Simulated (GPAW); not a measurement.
**Mg2Ge: plasmons and their dispersion**

Wanted: the plasmon energy of Mg2Ge and how it moves with q. The cell comes from an older database entry, whose edges can differ from later determinations, mostly by under a per cent.

Calculated with GPAW 26.7.0; DFT, RPBE, plane-wave PAW (GPAW data sets), scalar-relativistic, RPA, finite momentum transfer.

The database entry behind the starting cell differs from later determinations by our own check (0.1 to 0.3 % short, probably kX units), so it need not match the best structure at ambient conditions.

## 1. The structure

Symmetry: Fm-3m, No. 225, cubic system. Conventional cell: a = 6.378 Å, b = 6.378 Å, c = 6.378 Å, α = 90.00°, β = 90.00°, γ = 90.00°. Nearest to Ge lie 8 Mg at 2.76 Å. Mg has 4 Ge at 2.76 Å nearest. Farther neighbours are not listed.

Structure file:

```cif
data_structure
_symmetry_space_group_name_H-M 'Fm-3m'
_symmetry_Int_Tables_number 225
_cell_length_a 6.3780
_cell_length_b 6.3780
_cell_length_c 6.3780
_cell_angle_alpha 90.000
_cell_angle_beta 90.000
_cell_angle_gamma 90.000
_cell_volume 259.45
loop_
_atom_site_label
_atom_site_type_symbol
_atom_site_symmetry_multiplicity
_atom_site_Wyckoff_symbol
_atom_site_fract_x
_atom_site_fract_y
_atom_site_fract_z
_atom_site_occupancy
Ge1 Ge 4 a 0.00000 0.00000 0.00000 1
Mg1 Mg 8 c 0.25000 0.25000 0.75000 1
```

## 2. Bands for the response

At the fixed density, many empty bands are solved on the mesh of the response, since the spectrum sums over them.

This step: DFT, RPBE, plane-wave PAW (GPAW data sets), scalar-relativistic, bands at fixed density (GPAW 26.7.0).

nscf.py

```python
from ase.dft.bandgap import bandgap
from gpaw import GPAW, FermiDirac

calc = GPAW('gs.gpw').fixed_density(kpts={'size': (12, 12, 12), 'gamma': True}, nbands=37, convergence={'bands': 31},
                                    occupations=FermiDirac(0.05), txt='nscf.txt')
print('gap (eV)', bandgap(calc, output=None)[0])
print('direct gap (eV)', bandgap(calc, direct=True, output=None)[0])
calc.write('full.gpw', mode='all')
```

Launch:

```console
> OMP_NUM_THREADS=1 python nscf.py
```

Numbers of over 12 decimals in the logs are rounded to 6 here.

Output:

```text
Diagonalizing LCAO Hamiltonian
Converting LCAO to pw mode
convergence criteria:
- Maximum integral of absolute [eigenst]ate change: 4e-08 eV^2 / valence electron
maximum number of iterations: 150

SCF iterations
|iter     |      energy | eigst |  dens |
|iter:   1||             | +2.91 |       |
|iter:   2||             | +2.01 |       |
|iter:   3||             | +0.65 |       |
[...]
|iter:  14||             | -6.57 |       |
|iter:  15||             | -7.16 |       |
|iter:  16||             | -7.68c|       |
SCF steps: 16
  __  _  _
 | _ |_)|_||  |
 |__||  | ||/\| - 26.7.0

Versions:
  Python: 3.12.14
  ASE:    3.29.0
  Numpy:  2.5.5
  Scipy:  1.18.1
  Libxc:  7.0.0

Input parameters:
  mode=PW(ecut=500.0),
  convergence={'bands': 31},
  gpts=array([24, 24, 24]),
  kpts=MonkhorstPack(size=(12, 12, 12), gamma=True),
  maxiter=150,
  nbands=37,
  occupations=Occupations(name='fermi-dirac', width=0.05, fixmagmom=False),
  parallel={},
  xc=XC(name='RPBE')

--- standard output ---
gap (eV) 0.148489
direct gap (eV) 1.179841
```

Wall time 95 s (1 thread of Arm Neoverse V2, shared host); peak memory 0.25 GiB.

## 3. Loss at finite momentum

The inverse dielectric function at finite momentum is what electrons and inelastic X-rays measure.

This step: DFT, RPBE, plane-wave PAW (GPAW data sets), scalar-relativistic, RPA, finite momentum transfer (GPAW 26.7.0).

eels.py

```python
import numpy as np
from gpaw.response.df import DielectricFunction

df = DielectricFunction('full.gpw', frequencies={'type': 'nonlinear', 'domega0': 0.03, 'omega2': 8},
                        ecut=80,
                        eta=0.2,
                        nbands=31,
                        txt='df.txt')
for i, q_c in enumerate([[0.0833333333, 0.0000000000, 0.0000000000], [0.1666666667, 0.0000000000, 0.0000000000], [0.3333333333, 0.0000000000, 0.0000000000], [0.5000000000, 0.0000000000, 0.0000000000], [0.7500000000, 0.0000000000, 0.0000000000], [1.0000000000, 0.0000000000, 0.0000000000]]):
    df.get_eels_spectrum(xc='RPA', q_c=np.array(q_c), filename=f'eels_{i}.csv')
```

Launch:

```console
> OMP_NUM_THREADS=1 python eels.py
```

Output:

```text
Using integrator: PointIntegrator
NonLinearFrequencyDescriptor(from 0.000 to 98.221 eV, 539 points)
Nonperiodic BCs:  [False False False]
Using integrator: PointIntegrator
NonLinearFrequencyDescriptor(from 0.000 to 98.221 eV, 539 points)
Nonperiodic BCs:  [False False False]
Using integrator: PointIntegrator

Calculating chi0 body with:
    Ground state adapter containing:
    Number of spins: 1
    Number of kpoints: 1728
    Number of irreducible kpoints: 72
    Number of completely occupied states: 9
    Number of partially occupied states: 14

    Linear response parametrization:
    q_c: [0.0833333333, 0.0, 0.0]
    Number of frequency points: 539
    Planewave cutoff: 80.0
    Number of bands: 31
    Number of planewaves: 113
    Broadening (eta): 0.2

Integrating chi0 body.

Symmetries of q_c:
    Direct symmetries (Uq -> q): 6
    Indirect symmetries (TUq -> q): 0
In total 6 allowed symmetries.

364 groups of equivalent kpoints. 78.935185% reduction.

Integral kind: spectral function
```

Run time: 2.4 min. Hardware: 1 thread; peak memory 0.52 GiB.

Numbers from this step:

```
centre of weight of the strongest loss peak in the window : 12.88 eV
```

The momentum lies along (-0.58, 0.58, 0.58); shown as far as the bands summed reach, 19 eV; sum at mesh points, not converged in k. Table of loss function −Im 1/ε(q,E) by energy loss; read off at these points:

| energy loss (eV) | q = 0.14 Å⁻¹ | q = 0.28 Å⁻¹ | q = 0.57 Å⁻¹ | q = 0.85 Å⁻¹ | q = 1.28 Å⁻¹ |
| --- | --- | --- | --- | --- | --- |
| 0.00 | 0 | 0 | 0 | 0 | 0 |
| 0.50 | 0.00562 | 0.00384 | 0.00273 | 0.00196 | 0.00347 |
| 1.00 | 0.00435 | 0.00386 | 0.00372 | 0.00419 | 0.00275 |
| 1.50 | 0.00631 | 0.00570 | 0.00620 | 0.00584 | 0.00404 |
| 2.00 | 0.0128 | 0.0112 | 0.0112 | 0.00983 | 0.00770 |
| 2.50 | 0.0241 | 0.0231 | 0.0137 | 0.0128 | 0.0144 |
| 3.00 | 0.0330 | 0.0315 | 0.0201 | 0.0170 | 0.0262 |
| 3.50 | 0.0547 | 0.0425 | 0.0298 | 0.0245 | 0.0287 |
| 4.00 | 0.0664 | 0.0545 | 0.0366 | 0.0363 | 0.0482 |
| 4.50 | 0.0741 | 0.0642 | 0.0462 | 0.0422 | 0.0786 |
| 5.00 | 0.0867 | 0.0845 | 0.0642 | 0.0593 | 0.105 |
| 5.50 | 0.102 | 0.117 | 0.0915 | 0.0855 | 0.144 |
| 6.00 | 0.145 | 0.107 | 0.102 | 0.125 | 0.155 |
| 6.50 | 0.150 | 0.126 | 0.129 | 0.139 | 0.159 |
| 7.00 | 0.152 | 0.170 | 0.131 | 0.156 | 0.184 |
| 7.50 | 0.193 | 0.208 | 0.150 | 0.177 | 0.192 |
| 8.00 | 0.228 | 0.213 | 0.210 | 0.186 | 0.183 |
| 8.50 | 0.268 | 0.254 | 0.242 | 0.216 | 0.200 |
| 9.00 | 0.307 | 0.300 | 0.292 | 0.256 | 0.215 |
| 9.50 | 0.371 | 0.367 | 0.384 | 0.326 | 0.236 |
| 10.00 | 0.523 | 0.513 | 0.495 | 0.425 | 0.264 |
| 10.50 | 0.749 | 0.694 | 0.625 | 0.550 | 0.309 |
| 11.00 | 1.02 | 0.908 | 0.805 | 0.633 | 0.346 |
| 11.50 | 1.72 | 1.53 | 1.05 | 0.660 | 0.396 |
| 12.00 | 2.75 | 2.40 | 1.33 | 0.729 | 0.426 |
| 12.50 | 4.44 | 3.76 | 1.76 | 0.868 | 0.453 |
| 12.83 | 5.49 | 4.49 | 2.06 | 0.866 | 0.481 |
| 12.92 | 5.45 | 4.58 | 2.14 | 0.876 | 0.487 |
| 13.00 | 5.31 | 4.57 | 2.22 | 0.889 | 0.491 |
| 13.50 | 3.54 | 3.61 | 2.56 | 1.06 | 0.445 |
| 14.00 | 2.24 | 2.79 | 2.86 | 1.26 | 0.471 |
| 14.50 | 1.90 | 2.13 | 2.78 | 1.64 | 0.554 |
| 15.00 | 1.61 | 1.72 | 2.61 | 1.89 | 0.598 |
| 15.50 | 1.17 | 1.40 | 2.23 | 2.02 | 0.664 |
| 16.00 | 1.05 | 1.18 | 1.74 | 2.31 | 0.802 |
| 16.13 | 1.02 | 1.11 | 1.66 | 2.34 | 0.821 |
| 16.50 | 0.817 | 0.891 | 1.46 | 2.16 | 0.885 |
| 17.00 | 0.626 | 0.723 | 1.16 | 1.99 | 1.01 |
| 17.50 | 0.572 | 0.656 | 1.01 | 1.91 | 1.12 |
| 18.00 | 0.498 | 0.579 | 0.883 | 1.76 | 1.33 |
| 18.50 | 0.442 | 0.533 | 0.772 | 1.41 | 1.36 |

The loss function −Im 1/ε(q,E) (q = 0.14 Å⁻¹) has its highest peak at 12.8 eV.

## 4. What came out

| Quantity | Value |
| --- | --- |
| centre of weight of the strongest loss peak in the window (loss at finite momentum, q = 0.14 per Å) | 12.9 eV |

What this shows: At q = 0.14 Å⁻¹ the loss function has distinct maxima near 12.9 eV. Loss at finite momentum: the centre of weight of the main loss peak, taken over the points above half height, moves from 12.9 eV at q = 0.14 Å⁻¹ to 14.3 eV at 0.57 Å⁻¹. Heights and fine structure depend on the k-mesh and the broadening typed. The window ends at 19 eV, and stronger loss can lie above it. 

[Machine, clock and banner lines and Python warnings are left out of the logs.]

[Logs are printed without paths, hosts, clocks, repeated set-up lines and the standing remarks that a program may print on its own settings, such as how far it seeks lower states.]

[Hosts, paths, dates, database ids (printed as entryN), source tags and the programs' standing remarks are cut or masked in the printed files.]
